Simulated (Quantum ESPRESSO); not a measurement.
# LiH (Fm-3m): what a setting does to the phonons, part 4 of 8

Which settings are enough for the phonons of LiH (Fm-3m)?

Quantum ESPRESSO 7.5; DFT LDA, scalar-relativistic, plane waves, PseudoDojo norm-conserving pseudopotentials.

So far. Step 18 (Zone-centre response, cutoff 92 Ry): The highest optical mode without the LO-TO term lies at 647.3 cm⁻¹, -0.2 from the run before. Step 19 (The series together: ecutwfc): The loosest runs are far off; in its optical modes the run next to the reference lies 0.19 cm⁻¹ from it. The relaxed cell has a = 3.909 Å (conventional setting).

The database entry behind the starting cell differs from later determinations by our own check (the deuteride, about 0.2 % short), so it need not match the best structure at ambient conditions.

## Step 21: Zone-centre response, k mesh 2×2×2

The response is a sum over the zone, so the k mesh is scanned at a fixed cell.

It starts from a fresh copy of the ground state of step 20.

ph.in reads:

```
phonons
&inputph
   prefix = 'x'
   outdir = './tmp'
   fildyn = 's.dyn'
   tr2_ph = 1.0d-18
   epsil = .true.
/
0.000000000000 0.000000000000 0.000000000000
```

Launch:

```console
> OMP_NUM_THREADS=1 mpirun -n 4 ph.x -nk 2 -in ph.in > ph.out
```

The program printed:

```text
[banners, grids, parts of the stress and lines that vanish by symmetry left out]
[banner, memory and clock lines left out]
Program PHONON v.7.5

[...]
Exchange-correlation= PW
                           (   1   4   0   0   0   0   0)
[...]
kinetic-energy cut-off    =      74.0000  Ry
     charge density cut-off    =     296.0000  Ry
     convergence threshold     =      1.0E-18
[...]
Exchange-correlation= PW
                           (   1   4   0   0   0   0   0)
[...]
q = (   0.0000000   0.0000000   0.0000000 )
     49 Sym.Ops. (with q -> -q+G )
     G cutoff =  204.5958  (   4330 G-vectors)     FFT grid: ( 30, 30, 30)
     number of k points=     3
[...]
Mode symmetry, O_h (m-3m)  point group:
[...]
Dielectric constant
[...]
End of electric fields calculation
          Dielectric constant in cartesian axis
          (      50.294004763       0.000000000       0.000000000 )
[...]
Ey  (       -0.00000        4.44862       -0.00000 )
      Ez  (       -0.00000       -0.00000        4.44862 )
           atom    2  H     Mean Z*:       -6.92225
      Ex  (       -6.92225        0.00000       -0.00000 )
      Ey  (        0.00000       -6.92225        0.00000 )
      Ez  (       -0.00000        0.00000       -6.92225 )
          Effective charges Sum: Mean:       -2.47362
[...]
Effective charges (d Force / dE) in cartesian axis with asr applied:
           atom    1  Li    Mean Z*:        5.68543
[...]
atom    2  H     Mean Z*:       -5.68543
[...]
q = (    0.000000000   0.000000000   0.000000000 )
[...]
freq (    1) =     -28.338662 [THz] =    -945.276031 [cm-1]
     freq (    2) =     -28.338662 [THz] =    -945.276031 [cm-1]
     freq (    3) =     -28.338662 [THz] =    -945.276031 [cm-1]
     freq (    4) =      -0.048774 [THz] =      -1.626921 [cm-1]
     freq (    5) =      -0.048774 [THz] =      -1.626921 [cm-1]
     freq (    6) =      -0.048774 [THz] =      -1.626921 [cm-1]
[...]
Mode symmetry, O_h (m-3m)  point group:
     freq (   1-   3) =       -945.3  [cm-1]   --> T_1u G_15  G_4- I
     freq (   4-   6) =         -1.6  [cm-1]   --> T_1u G_15  G_4- I
```

Wall time 2.6 s (4 MPI ranks of Arm Neoverse V1, shared host); 10 s of CPU time.

## Step 22: Self-consistent run for the response, k mesh 3×3×3

scf.in reads:

```
&control
   calculation = 'scf'
   prefix = 'x'
   outdir = './tmp'
   pseudo_dir = './pseudo'
   tprnfor = .true.
   tstress = .true.
/
&system
   ibrav = 0
   nat = 2
   ntyp = 2
   ecutwfc = 74.0
   occupations = 'fixed'
   nbnd = 4
/
&electrons
   conv_thr = 1.0d-12
   mixing_beta = 0.7
   electron_maxstep = 100
/
ATOMIC_SPECIES
 Li      6.9400  Li.upf
 H       1.0080  H.upf
CELL_PARAMETERS angstrom
    -1.954647871    0.000000000    1.954647871
     0.000000000    1.954647871    1.954647871
    -1.954647871    1.954647871    0.000000000
ATOMIC_POSITIONS crystal
 Li     0.000000000   0.000000000   0.000000000
 H      0.500000000   0.500000000   0.500000000
K_POINTS automatic
 3 3 3 0 0 0
```

Launch:

```console
> OMP_NUM_THREADS=1 mpirun -n 4 pw.x -nk 4 -in scf.in > scf.out
```

The program printed:

```text
[banners, grids, parts of the stress and lines that vanish by symmetry left out]
[banner, memory and clock lines left out]
Program PWSCF v.7.5

[...]
kinetic-energy cutoff     =      74.0000  Ry
     charge density cutoff     =     296.0000  Ry
     scf convergence threshold =      1.0E-12
[...]
Exchange-correlation= SLA  PW   NOGX NOGC
                           (   1   4   0   0   0   0   0)
[...]
48 Sym. Ops., with inversion, found
[...]
number of k points=     4
[...]
End of self-consistent calculation
[...]
highest occupied, lowest unoccupied level (ev):    -0.2620    5.7255
!    total energy              =     -15.45309897 Ry
[...]
convergence has been achieved in   8 iterations
[...]
atom    1 type  1   force =    -0.00000000    0.00000000   -0.00000000
     atom    2 type  2   force =     0.00000000   -0.00000000    0.00000000
     Total force =     0.000000     Total SCF correction =     0.000000
[...]
total   stress  (Ry/bohr**3)                   (kbar)     P=       -4.59
[...]
XML data file, charge density, pseudopotentials, collected wavefunctions
```

Wall time 0.85 s (4 MPI ranks); 3.1 s of CPU time.

## Step 23: Zone-centre response, k mesh 3×3×3

It starts from a fresh copy of the ground state of step 22.

ph.in is that of step 21.

Launch:

```console
> OMP_NUM_THREADS=1 mpirun -n 4 ph.x -nk 4 -in ph.in > ph.out
```

The program printed:

```text
[banners, grids, parts of the stress and lines that vanish by symmetry left out]
[banner, memory and clock lines left out]
Program PHONON v.7.5

[...]
Exchange-correlation= PW
                           (   1   4   0   0   0   0   0)
[...]
kinetic-energy cut-off    =      74.0000  Ry
     charge density cut-off    =     296.0000  Ry
     convergence threshold     =      1.0E-18
[...]
Exchange-correlation= PW
                           (   1   4   0   0   0   0   0)
[...]
q = (   0.0000000   0.0000000   0.0000000 )
     49 Sym.Ops. (with q -> -q+G )
     G cutoff =  204.5958  (   8657 G-vectors)     FFT grid: ( 30, 30, 30)
     number of k points=     4
[...]
Mode symmetry, O_h (m-3m)  point group:
[...]
Dielectric constant
[...]
End of electric fields calculation
          Dielectric constant in cartesian axis
          (       3.749968168       0.000000000       0.000000000 )
[...]
Ey  (       -0.00000        0.88838       -0.00000 )
      Ez  (        0.00000       -0.00000        0.88838 )
           atom    2  H     Mean Z*:       -0.78626
      Ex  (       -0.78626       -0.00000        0.00000 )
      Ey  (        0.00000       -0.78626       -0.00000 )
      Ez  (        0.00000       -0.00000       -0.78626 )
          Effective charges Sum: Mean:        0.10212
[...]
Effective charges (d Force / dE) in cartesian axis with asr applied:
           atom    1  Li    Mean Z*:        0.83732
[...]
atom    2  H     Mean Z*:       -0.83732
[...]
q = (    0.000000000   0.000000000   0.000000000 )
[...]
freq (    1) =       0.030660 [THz] =       1.022694 [cm-1]
     freq (    2) =       0.030660 [THz] =       1.022694 [cm-1]
     freq (    3) =       0.030660 [THz] =       1.022694 [cm-1]
     freq (    4) =      21.782063 [THz] =     726.571425 [cm-1]
     freq (    5) =      21.782063 [THz] =     726.571425 [cm-1]
     freq (    6) =      21.782063 [THz] =     726.571425 [cm-1]
[...]
Mode symmetry, O_h (m-3m)  point group:
     freq (   1-   3) =          1.0  [cm-1]   --> T_1u G_15  G_4- I
     freq (   4-   6) =        726.6  [cm-1]   --> T_1u G_15  G_4- I
```

Elapsed: 2.5 s, on 4 MPI ranks.

## Step 24: Ground state, k mesh 4×4×4

Edit scf.in of step 22 so:

```diff
@@ -32,2 +32,2 @@
 K_POINTS automatic
- 3 3 3 0 0 0
+ 4 4 4 0 0 0
```

Launch:

```console
> OMP_NUM_THREADS=1 mpirun -n 4 pw.x -nk 4 -in scf.in > scf.out
```

The program printed:

```text
[banners, grids, parts of the stress and lines that vanish by symmetry left out]
[banner, memory and clock lines left out]
Program PWSCF v.7.5

[...]
kinetic-energy cutoff     =      74.0000  Ry
     charge density cutoff     =     296.0000  Ry
     scf convergence threshold =      1.0E-12
[...]
Exchange-correlation= SLA  PW   NOGX NOGC
                           (   1   4   0   0   0   0   0)
[...]
48 Sym. Ops., with inversion, found
[...]
number of k points=     8
[...]
End of self-consistent calculation
[...]
highest occupied, lowest unoccupied level (ev):     1.0660    3.5896
!    total energy              =     -15.44848897 Ry
[...]
convergence has been achieved in   8 iterations
[...]
atom    1 type  1   force =     0.00000000    0.00000000   -0.00000000
     atom    2 type  2   force =    -0.00000000   -0.00000000    0.00000000
     Total force =     0.000000     Total SCF correction =     0.000000
[...]
total   stress  (Ry/bohr**3)                   (kbar)     P=        5.01
[...]
XML data file, charge density, pseudopotentials, collected wavefunctions
```

Elapsed: 0.92 s, on 4 MPI ranks.

## Step 25: Zone-centre response, k mesh 4×4×4

It starts from a fresh copy of the ground state of step 24.

ph.in is that of step 23.

Launch:

```console
> OMP_NUM_THREADS=1 mpirun -n 4 ph.x -nk 4 -in ph.in > ph.out
```

The program printed:

```text
[banners, grids, parts of the stress and lines that vanish by symmetry left out]
[banner, memory and clock lines left out]
Program PHONON v.7.5

[...]
Exchange-correlation= PW
                           (   1   4   0   0   0   0   0)
[...]
kinetic-energy cut-off    =      74.0000  Ry
     charge density cut-off    =     296.0000  Ry
     convergence threshold     =      1.0E-18
[...]
Exchange-correlation= PW
                           (   1   4   0   0   0   0   0)
[...]
q = (   0.0000000   0.0000000   0.0000000 )
     49 Sym.Ops. (with q -> -q+G )
     G cutoff =  204.5958  (   8657 G-vectors)     FFT grid: ( 30, 30, 30)
     number of k points=     8
[...]
Mode symmetry, O_h (m-3m)  point group:
[...]
Dielectric constant
[...]
End of electric fields calculation
          Dielectric constant in cartesian axis
          (       8.048975341      -0.000000000      -0.000000000 )
[...]
Ey  (        0.00000        1.25151       -0.00000 )
      Ez  (        0.00000       -0.00000        1.25151 )
           atom    2  H     Mean Z*:       -1.43931
      Ex  (       -1.43931        0.00000        0.00000 )
      Ey  (       -0.00000       -1.43931       -0.00000 )
      Ez  (        0.00000       -0.00000       -1.43931 )
          Effective charges Sum: Mean:       -0.18780
[...]
Effective charges (d Force / dE) in cartesian axis with asr applied:
           atom    1  Li    Mean Z*:        1.34541
[...]
atom    2  H     Mean Z*:       -1.34541
[...]
q = (    0.000000000   0.000000000   0.000000000 )
[...]
freq (    1) =      -0.033115 [THz] =      -1.104612 [cm-1]
     freq (    2) =      -0.033115 [THz] =      -1.104612 [cm-1]
     freq (    3) =      -0.033115 [THz] =      -1.104612 [cm-1]
     freq (    4) =      17.518610 [THz] =     584.357921 [cm-1]
     freq (    5) =      17.518610 [THz] =     584.357921 [cm-1]
     freq (    6) =      17.518610 [THz] =     584.357921 [cm-1]
[...]
Mode symmetry, O_h (m-3m)  point group:
     freq (   1-   3) =         -1.1  [cm-1]   --> T_1u G_15  G_4- I
     freq (   4-   6) =        584.4  [cm-1]   --> T_1u G_15  G_4- I
```

Run time: 3.1 s. Hardware: 4 MPI ranks; 12 s of CPU time.

## Step 26: Ground state, k mesh 6×6×6

Edit scf.in of step 24 so:

```diff
@@ -32,2 +32,2 @@
 K_POINTS automatic
- 4 4 4 0 0 0
+ 6 6 6 0 0 0
```

Launch:

```console
> OMP_NUM_THREADS=1 mpirun -n 4 pw.x -nk 4 -in scf.in > scf.out
```

The program printed:

```text
[banners, grids, parts of the stress and lines that vanish by symmetry left out]
[banner, memory and clock lines left out]
Program PWSCF v.7.5

[...]
kinetic-energy cutoff     =      74.0000  Ry
     charge density cutoff     =     296.0000  Ry
     scf convergence threshold =      1.0E-12
[...]
Exchange-correlation= SLA  PW   NOGX NOGC
                           (   1   4   0   0   0   0   0)
[...]
48 Sym. Ops., with inversion, found
[...]
number of k points=    16
[...]
End of self-consistent calculation
[...]
highest occupied, lowest unoccupied level (ev):     1.0445    3.5856
!    total energy              =     -15.44993067 Ry
[...]
convergence has been achieved in   8 iterations
[...]
atom    1 type  1   force =    -0.00000000   -0.00000000    0.00000000
     atom    2 type  2   force =     0.00000000    0.00000000   -0.00000000
     Total force =     0.000000     Total SCF correction =     0.000000
[...]
total   stress  (Ry/bohr**3)                   (kbar)     P=        0.22
[...]
XML data file, charge density, pseudopotentials, collected wavefunctions
```

It took 1 s on 4 MPI ranks.

## Step 27: Zone-centre response, k mesh 6×6×6

It starts from a fresh copy of the ground state of step 26.

ph.in is that of step 25.

Launch:

```console
> OMP_NUM_THREADS=1 mpirun -n 4 ph.x -nk 4 -in ph.in > ph.out
```

The program printed:

```text
[banners, grids, parts of the stress and lines that vanish by symmetry left out]
[banner, memory and clock lines left out]
Program PHONON v.7.5

[...]
Exchange-correlation= PW
                           (   1   4   0   0   0   0   0)
[...]
kinetic-energy cut-off    =      74.0000  Ry
     charge density cut-off    =     296.0000  Ry
     convergence threshold     =      1.0E-18
[...]
Exchange-correlation= PW
                           (   1   4   0   0   0   0   0)
[...]
q = (   0.0000000   0.0000000   0.0000000 )
     49 Sym.Ops. (with q -> -q+G )
     G cutoff =  204.5958  (   8657 G-vectors)     FFT grid: ( 30, 30, 30)
     number of k points=    16
[...]
Mode symmetry, O_h (m-3m)  point group:
[...]
Dielectric constant
[...]
End of electric fields calculation
          Dielectric constant in cartesian axis
          (       5.684048820      -0.000000000      -0.000000000 )
[...]
Ey  (       -0.00000        1.06560       -0.00000 )
      Ez  (        0.00000        0.00000        1.06560 )
           atom    2  H     Mean Z*:       -1.10451
      Ex  (       -1.10451        0.00000        0.00000 )
      Ey  (        0.00000       -1.10451       -0.00000 )
      Ez  (        0.00000       -0.00000       -1.10451 )
          Effective charges Sum: Mean:       -0.03891
[...]
Effective charges (d Force / dE) in cartesian axis with asr applied:
           atom    1  Li    Mean Z*:        1.08506
[...]
atom    2  H     Mean Z*:       -1.08506
[...]
q = (    0.000000000   0.000000000   0.000000000 )
[...]
freq (    1) =       0.017570 [THz] =       0.586083 [cm-1]
     freq (    2) =       0.017570 [THz] =       0.586083 [cm-1]
     freq (    3) =       0.017570 [THz] =       0.586083 [cm-1]
     freq (    4) =      19.191649 [THz] =     640.164519 [cm-1]
     freq (    5) =      19.191649 [THz] =     640.164519 [cm-1]
     freq (    6) =      19.191649 [THz] =     640.164519 [cm-1]
[...]
Mode symmetry, O_h (m-3m)  point group:
     freq (   1-   3) =          0.6  [cm-1]   --> T_1u G_15  G_4- I
     freq (   4-   6) =        640.2  [cm-1]   --> T_1u G_15  G_4- I
```

It took 4.6 s on 4 MPI ranks; 18 s of CPU time.

## Step 28: Ground state, k mesh 8×8×8

Edit scf.in of step 26 so:

```diff
@@ -32,2 +32,2 @@
 K_POINTS automatic
- 6 6 6 0 0 0
+ 8 8 8 0 0 0
```

Launch:

```console
> OMP_NUM_THREADS=1 mpirun -n 4 pw.x -nk 4 -in scf.in > scf.out
```

The program printed:

```text
[banners, grids, parts of the stress and lines that vanish by symmetry left out]
[banner, memory and clock lines left out]
Program PWSCF v.7.5

[...]
kinetic-energy cutoff     =      74.0000  Ry
     charge density cutoff     =     296.0000  Ry
     scf convergence threshold =      1.0E-12
[...]
Exchange-correlation= SLA  PW   NOGX NOGC
                           (   1   4   0   0   0   0   0)
[...]
48 Sym. Ops., with inversion, found
[...]
number of k points=    29
[...]
End of self-consistent calculation
[...]
highest occupied, lowest unoccupied level (ev):     1.0413    3.5850
!    total energy              =     -15.45005447 Ry
[...]
convergence has been achieved in   8 iterations
[...]
atom    1 type  1   force =     0.00000000    0.00000000    0.00000000
     atom    2 type  2   force =    -0.00000000   -0.00000000   -0.00000000
     Total force =     0.000000     Total SCF correction =     0.000000
[...]
total   stress  (Ry/bohr**3)                   (kbar)     P=       -0.32
[...]
XML data file, charge density, pseudopotentials, collected wavefunctions
```

It took 1.2 s on 4 MPI ranks.

## Step 29: Zone-centre response, k mesh 8×8×8

It starts from a fresh copy of the ground state of step 28.

ph.in is that of step 27.

Launch:

```console
> OMP_NUM_THREADS=1 mpirun -n 4 ph.x -nk 4 -in ph.in > ph.out
```

The program printed:

```text
[banners, grids, parts of the stress and lines that vanish by symmetry left out]
[banner, memory and clock lines left out]
Program PHONON v.7.5

[...]
Exchange-correlation= PW
                           (   1   4   0   0   0   0   0)
[...]
kinetic-energy cut-off    =      74.0000  Ry
     charge density cut-off    =     296.0000  Ry
     convergence threshold     =      1.0E-18
[...]
Exchange-correlation= PW
                           (   1   4   0   0   0   0   0)
[...]
q = (   0.0000000   0.0000000   0.0000000 )
     49 Sym.Ops. (with q -> -q+G )
     G cutoff =  204.5958  (   8657 G-vectors)     FFT grid: ( 30, 30, 30)
     number of k points=    29
[...]
Mode symmetry, O_h (m-3m)  point group:
[...]
Dielectric constant
[...]
End of electric fields calculation
          Dielectric constant in cartesian axis
          (       5.196770388      -0.000000000       0.000000000 )
[...]
Ey  (        0.00000        1.03568       -0.00000 )
      Ez  (        0.00000       -0.00000        1.03568 )
           atom    2  H     Mean Z*:       -1.04531
      Ex  (       -1.04531       -0.00000        0.00000 )
      Ey  (        0.00000       -1.04531       -0.00000 )
      Ez  (        0.00000       -0.00000       -1.04531 )
          Effective charges Sum: Mean:       -0.00964
[...]
Effective charges (d Force / dE) in cartesian axis with asr applied:
           atom    1  Li    Mean Z*:        1.04050
[...]
atom    2  H     Mean Z*:       -1.04050
[...]
q = (    0.000000000   0.000000000   0.000000000 )
[...]
freq (    1) =       0.026544 [THz] =       0.885408 [cm-1]
     freq (    2) =       0.026544 [THz] =       0.885408 [cm-1]
     freq (    3) =       0.026544 [THz] =       0.885408 [cm-1]
     freq (    4) =      19.375166 [THz] =     646.285961 [cm-1]
     freq (    5) =      19.375166 [THz] =     646.285961 [cm-1]
     freq (    6) =      19.375166 [THz] =     646.285961 [cm-1]
[...]
Mode symmetry, O_h (m-3m)  point group:
     freq (   1-   3) =          0.9  [cm-1]   --> T_1u G_15  G_4- I
     freq (   4-   6) =        646.3  [cm-1]   --> T_1u G_15  G_4- I
```

It took 6.4 s on 4 MPI ranks.

## Step 30: Linear response at Γ, k mesh 12×12×12

It starts from a fresh copy of the ground state of step 4.

ph.in is that of step 29.

The program printed:

```text
[banners, grids, parts of the stress and lines that vanish by symmetry left out]
[banner, memory and clock lines left out]
Program PHONON v.7.5

[...]
Exchange-correlation= PW
                           (   1   4   0   0   0   0   0)
[...]
kinetic-energy cut-off    =      74.0000  Ry
     charge density cut-off    =     296.0000  Ry
     convergence threshold     =      1.0E-18
[...]
Exchange-correlation= PW
                           (   1   4   0   0   0   0   0)
[...]
q = (   0.0000000   0.0000000   0.0000000 )
     49 Sym.Ops. (with q -> -q+G )
     G cutoff =  204.5958  (   8657 G-vectors)     FFT grid: ( 30, 30, 30)
     number of k points=    72
[...]
Mode symmetry, O_h (m-3m)  point group:
[...]
Dielectric constant
[...]
End of electric fields calculation
          Dielectric constant in cartesian axis
          (       5.009671489       0.000000000      -0.000000000 )
[...]
Ey  (       -0.00000        1.02671        0.00000 )
      Ez  (       -0.00000        0.00000        1.02671 )
           atom    2  H     Mean Z*:       -1.02746
      Ex  (       -1.02746        0.00000        0.00000 )
      Ey  (        0.00000       -1.02746       -0.00000 )
      Ez  (        0.00000       -0.00000       -1.02746 )
          Effective charges Sum: Mean:       -0.00075
[...]
Effective charges (d Force / dE) in cartesian axis with asr applied:
           atom    1  Li    Mean Z*:        1.02709
[...]
atom    2  H     Mean Z*:       -1.02709
[...]
q = (    0.000000000   0.000000000   0.000000000 )
[...]
freq (    1) =       0.032737 [THz] =       1.091984 [cm-1]
     freq (    2) =       0.032737 [THz] =       1.091984 [cm-1]
     freq (    3) =       0.032737 [THz] =       1.091984 [cm-1]
     freq (    4) =      19.411655 [THz] =     647.503105 [cm-1]
     freq (    5) =      19.411655 [THz] =     647.503105 [cm-1]
     freq (    6) =      19.411655 [THz] =     647.503105 [cm-1]
[...]
Mode symmetry, O_h (m-3m)  point group:
     freq (   1-   3) =          1.1  [cm-1]   --> T_1u G_15  G_4- I
     freq (   4-   6) =        647.5  [cm-1]   --> T_1u G_15  G_4- I
```

Elapsed: 13 s, on 4 MPI ranks; 52 s of CPU time.

The highest optical mode without the LO-TO term lies at 647.5 cm⁻¹, +1.2 from the run before.

[end of part 4 of 8]

[Host names and launcher messages were left out of these logs when they were recorded.]

[Logs are printed without paths, hosts, clocks, repeated set-up lines and the standing remarks that a program may print on its own settings, such as how far it seeks lower states.]

[Hosts, paths, dates, database ids (printed as entryN), source tags and the programs' standing remarks are cut or masked in the printed files.]
